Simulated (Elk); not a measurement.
# Which kernel shows the exciton? All-electron spectra of CsBr (Pm-3m), part 2 of 2

Aim: the absorption spectrum of CsBr (Pm-3m) from independent particles, RPA, two TDDFT kernels and the Bethe-Salpeter equation.

Elk 11.2.3 (patched build); PBE with a scissors shift, linear response and BSE, all-electron APW+lo. Known limits of the many-body steps: not at the basis limit; coarse k mesh; bindings not settled in the k mesh.

So far. Step 8 (Adiabatic LDA kernel): ε(0) = 2.85, tallest peak 4.57 at 7.57 eV. Step 10 (BSE): ε(0) = 2.24, tallest peak 8.17 at 5.07 eV; lowest state 5.052 eV.

The database entry behind the starting cell differs from later determinations by our own check (0.1 to 0.3 % short, probably kX units), so it need not match the best structure at ambient conditions.

## (11) BSE, triplet (no exchange term)

Level of this step: Bethe-Salpeter equation on PBE with a scissors shift, all-electron APW+lo (Elk).

Contents of elk.in:

```
tasks
  185
  186
  187

xctype
  20

rgkmax
  8.5

gmaxvr
  18.0

lmaxapw
  10

lmaxo
  8

nxlo
  2

lorbcnd
  .true.

autolinengy
  .true.

tshift
  .false.

ngridk
  2 2 2

vkloff
  0.05 0.15 0.25

nempty
  10

swidth
  0.00551

scissor
  0.05925

gmaxrf
  2.5

wplot
  302 100 0
  0.0 0.5567

optcomp
  1 1
  2 2
  3 3

nvbse
  3

ncbse
  3

hxbse
  .false.

sppath
  './'

avec
  8.0993661701 0.0000000000 0.0000000000
  0.0000000000 8.0993661701 0.0000000000
  0.0000000000 0.0000000000 8.0993661701

atoms
  2
  'Cs.in'
  1
  0.0000000000 0.0000000000 0.0000000000
  'Br.in'
  1
  0.5000000000 0.5000000000 0.5000000000
```

Started as:

```console
$ OMP_NUM_THREADS=4 elk > log
```

Numbers of over 12 decimals in the logs are rounded to 6 here.

The log of the run:

```text
┌─────────────────────────────────┐
│ Elk code version 11.2.3 started │
└─────────────────────────────────┘

Info(readinput): the functional depends on the density's gradient
 muffin-tin radial points multiplied by    2.00000
 (not where nrmtscf is given)

┌────────────────────┐
│ Current task : 185 │
└────────────────────┘

Info(writehmlbse): setting up BSE Hamiltonian matrix
Info(hmldbse): 1 of 8 k-points
Info(hmldbse): 2 of 8 k-points
[... further progress lines ...]

Info(writehmlbse): BSE Hamiltonian matrix written to HMLBSE.OUT

┌────────────────────┐
│ Current task : 186 │
└────────────────────┘
Info(writeevbse): diagonalising the BSE Hamiltonian matrix

Info(writeevbse):
 BSE eigenvectors and eigenvalues written to EVBSE.OUT
 BSE eigenvalues written to EIGVAL_BSE.OUT

┌────────────────────┐
│ Current task : 187 │
└────────────────────┘

Info(dielectric_bse):
 dielectric tensor written to EPSILON_BSE_ij.OUT
 for components
  i = 1, j = 1
  i = 2, j = 2
  i = 3, j = 3

┌──────────────────┐
│ Elk code stopped │
└──────────────────┘
```

It took 2.8 s on 4 threads of Arm Neoverse V1, shared host; peak memory 0.18 GiB.

The lowest triplet lies at 4.894 eV; without spin-orbit coupling triplets are dark, so no spectrum is read.

## (12) BSE, no direct term

Edit elk.in of step 11 so:

```diff
@@ -65,3 +65,3 @@
 
-hxbse
+hdbse
   .false.
```

Started as:

```console
$ OMP_NUM_THREADS=4 elk > log
```

The log of the run:

```text
┌─────────────────────────────────┐
│ Elk code version 11.2.3 started │
└─────────────────────────────────┘

Info(readinput): the functional depends on the density's gradient
 muffin-tin radial points multiplied by    2.00000
 (not where nrmtscf is given)

┌────────────────────┐
│ Current task : 185 │
└────────────────────┘

Info(writehmlbse): setting up BSE Hamiltonian matrix
Info(hmlxbse): 1 of 8 k-points
Info(hmlxbse): 2 of 8 k-points
[... further progress lines ...]

Info(writehmlbse): BSE Hamiltonian matrix written to HMLBSE.OUT

┌────────────────────┐
│ Current task : 186 │
└────────────────────┘
Info(writeevbse): diagonalising the BSE Hamiltonian matrix

Info(writeevbse):
 BSE eigenvectors and eigenvalues written to EVBSE.OUT
 BSE eigenvalues written to EIGVAL_BSE.OUT

┌────────────────────┐
│ Current task : 187 │
└────────────────────┘

Info(dielectric_bse):
 dielectric tensor written to EPSILON_BSE_ij.OUT
 for components
  i = 1, j = 1
  i = 2, j = 2
  i = 3, j = 3

┌──────────────────┐
│ Elk code stopped │
└──────────────────┘
```

The job ended after 2.2 s (4 threads; peak memory 0.19 GiB; 7.8 s of CPU time).

ε(0) = 1.90, tallest peak 5.16 at 8.03 eV; lowest state 6.735 eV.

## (13) BSE, fewer transitions

Edit elk.in of step 12 so:

```diff
@@ -60,9 +60,6 @@
 nvbse
-  3
+  2
 
 ncbse
-  3
-
-hdbse
-  .false.
+  2
```

Started as:

```console
$ OMP_NUM_THREADS=4 elk > log
```

The log of the run:

```text
┌─────────────────────────────────┐
│ Elk code version 11.2.3 started │
└─────────────────────────────────┘

Info(readinput): the functional depends on the density's gradient
 muffin-tin radial points multiplied by    2.00000
 (not where nrmtscf is given)

┌────────────────────┐
│ Current task : 185 │
└────────────────────┘

Info(writehmlbse): setting up BSE Hamiltonian matrix
Info(hmlxbse): 1 of 8 k-points
Info(hmlxbse): 2 of 8 k-points
[... further progress lines ...]

Info(writehmlbse): BSE Hamiltonian matrix written to HMLBSE.OUT

┌────────────────────┐
│ Current task : 186 │
└────────────────────┘
Info(writeevbse): diagonalising the BSE Hamiltonian matrix

Info(writeevbse):
 BSE eigenvectors and eigenvalues written to EVBSE.OUT
 BSE eigenvalues written to EIGVAL_BSE.OUT

┌────────────────────┐
│ Current task : 187 │
└────────────────────┘

Info(dielectric_bse):
 dielectric tensor written to EPSILON_BSE_ij.OUT
 for components
  i = 1, j = 1
  i = 2, j = 2
  i = 3, j = 3

┌──────────────────┐
│ Elk code stopped │
└──────────────────┘
```

Elapsed: 2.8 s, on 4 threads; peak memory 0.18 GiB; 10 s of CPU time.

ε(0) = 1.81, tallest peak 6.83 at 5.12 eV; lowest state 5.116 eV.

## (14) BSE, beyond Tamm-Dancoff

Edit elk.in of step 13 so:

```diff
@@ -60,6 +60,9 @@
 nvbse
-  2
+  3
 
 ncbse
-  2
+  3
+
+bsefull
+  .true.
```

Started as:

```console
$ OMP_NUM_THREADS=4 elk > log
```

The log of the run:

```text
┌─────────────────────────────────┐
│ Elk code version 11.2.3 started │
└─────────────────────────────────┘

Info(readinput): the functional depends on the density's gradient
 muffin-tin radial points multiplied by    2.00000
 (not where nrmtscf is given)

┌────────────────────┐
│ Current task : 185 │
└────────────────────┘

Info(writehmlbse): setting up BSE Hamiltonian matrix
Info(hmlxbse): 1 of 8 k-points
Info(hmlxbse): 2 of 8 k-points
[... further progress lines ...]

Info(writehmlbse): BSE Hamiltonian matrix written to HMLBSE.OUT

┌────────────────────┐
│ Current task : 186 │
└────────────────────┘
Info(writeevbse): diagonalising the BSE Hamiltonian matrix

Info(writeevbse):
 BSE eigenvectors and eigenvalues written to EVBSE.OUT
 BSE eigenvalues written to EIGVAL_BSE.OUT

┌────────────────────┐
│ Current task : 187 │
└────────────────────┘

Info(dielectric_bse):
 dielectric tensor written to EPSILON_BSE_ij.OUT
 for components
  i = 1, j = 1
  i = 2, j = 2
  i = 3, j = 3

┌──────────────────┐
│ Elk code stopped │
└──────────────────┘
```

It took 3.7 s on 4 threads; peak memory 0.19 GiB.

ε(0) = 2.24, tallest peak 8.21 at 5.07 eV; lowest state 5.051 eV.

## (15) BSE, another G cutoff than the screening file's

Edit elk.in of step 14 so:

```diff
@@ -48,3 +48,3 @@
 gmaxrf
-  2.5
+  3.5
 
@@ -64,5 +64,2 @@
   3
-
-bsefull
-  .true.
```

Started as:

```console
$ OMP_NUM_THREADS=4 elk > log
```

The log of the run:

```text
┌─────────────────────────────────┐
│ Elk code version 11.2.3 started │
└─────────────────────────────────┘

Info(readinput): the functional depends on the density's gradient
 muffin-tin radial points multiplied by    2.00000
 (not where nrmtscf is given)

┌────────────────────┐
│ Current task : 185 │
└────────────────────┘

Info(writehmlbse): setting up BSE Hamiltonian matrix
Info(hmlxbse): 1 of 8 k-points
Info(hmlxbse): 2 of 8 k-points
[... further progress lines ...]

Error(getcfgq): differing ng for q-point 1
 current : 389
 file    : 147
 in file EPSINV.OUT
```

It took 1.2 s on 4 threads; peak memory 0.2 GiB.

The run stopped with an error after 1.2 s.

The program's words: Error(getcfgq): differing ng for q-point 1 in file EPSINV.OUT

The fault put into this input: another G cutoff than the screening file's.

## (16) The spectra together

All on the shifted 2×2×2 mesh, broadened by 0.15 eV. Times are wall times on 4 threads of Arm Neoverse V1, shared host, good to a factor of about two. BSE times leave out the screening step.

```
                          level  ε(0)  tallest peak (eV)  height  lowest state (eV)  binding (eV)   time
          independent particles  3.11               7.57    5.67                  -             -  1.6 s
          RPA with local fields  2.70               7.93    4.08                  -             -  2.3 s
               bootstrap kernel  3.15               6.57    8.95                  -             -  2.6 s
           adiabatic LDA kernel  2.85               7.57    4.57                  -             -    6 s
                            BSE  2.24               5.07    8.17              5.052         1.633  3.1 s
BSE, triplet (no exchange term)     -                  -       -              4.894         1.791  2.8 s
            BSE, no direct term  1.90               8.03    5.16              6.735        -0.050  2.2 s
         BSE, fewer transitions  1.81               5.12    6.83              5.116         1.569  2.8 s
       BSE, beyond Tamm-Dancoff  2.24               5.07    8.21              5.051         1.634  3.7 s
```

## (17) What came out

```json
{
  "PBE gap": "4.53 eV",
  "TB09 gap": "6.15 eV (loop not fully converged; the shift rests on it)",
  "lowest exciton, BSE": "5.05 eV (not settled in the k mesh)",
  "kernel nearest to BSE": "bootstrap kernel"
}
```

What this shows: Judged by the weight under ε₂ up to 1 eV above the direct gap, bootstrap kernel comes nearest to BSE (88 % of it); the others hold 52 % (independent particles), 43 % (adiabatic LDA kernel) and 39 % (RPA with local fields). BSE puts the lowest exciton at 5.05 eV, 1.63 eV under the least direct gap on this mesh; one mesh cell's Coulomb term is 1.77 eV, so the binding is not shown settled. Local fields lower ε(0) from 3.11 to 2.70. BSE gives 2.24 from its narrow window of bands, against 1.90 without the direct term. The variant «triplet (no exchange term)» moves the lowest state by −0.158 eV. The variant «no direct term» moves the lowest state by +1.682 eV. The variant «fewer transitions» moves the lowest state by +0.064 eV. The variant «beyond Tamm-Dancoff» moves the lowest state by −0.002 eV. The mesh is coarse, so peak shapes are jagged and only trends between levels carry over. The shifted mesh breaks the symmetry, so axes that should agree can differ.

[Paths, hosts, dates, memory and timing lines, banners, echoed tables and standing remarks are left out of the program output.]

[Logs are printed without paths, hosts, clocks, repeated set-up lines and the standing remarks that a program may print on its own settings, such as how far it seeks lower states.]

[Runs of the session that timed out or met a known fault of the program may be left out.]

[Hosts, paths, dates, database ids (printed as entryN), source tags and the programs' standing remarks are cut or masked in the printed files.]
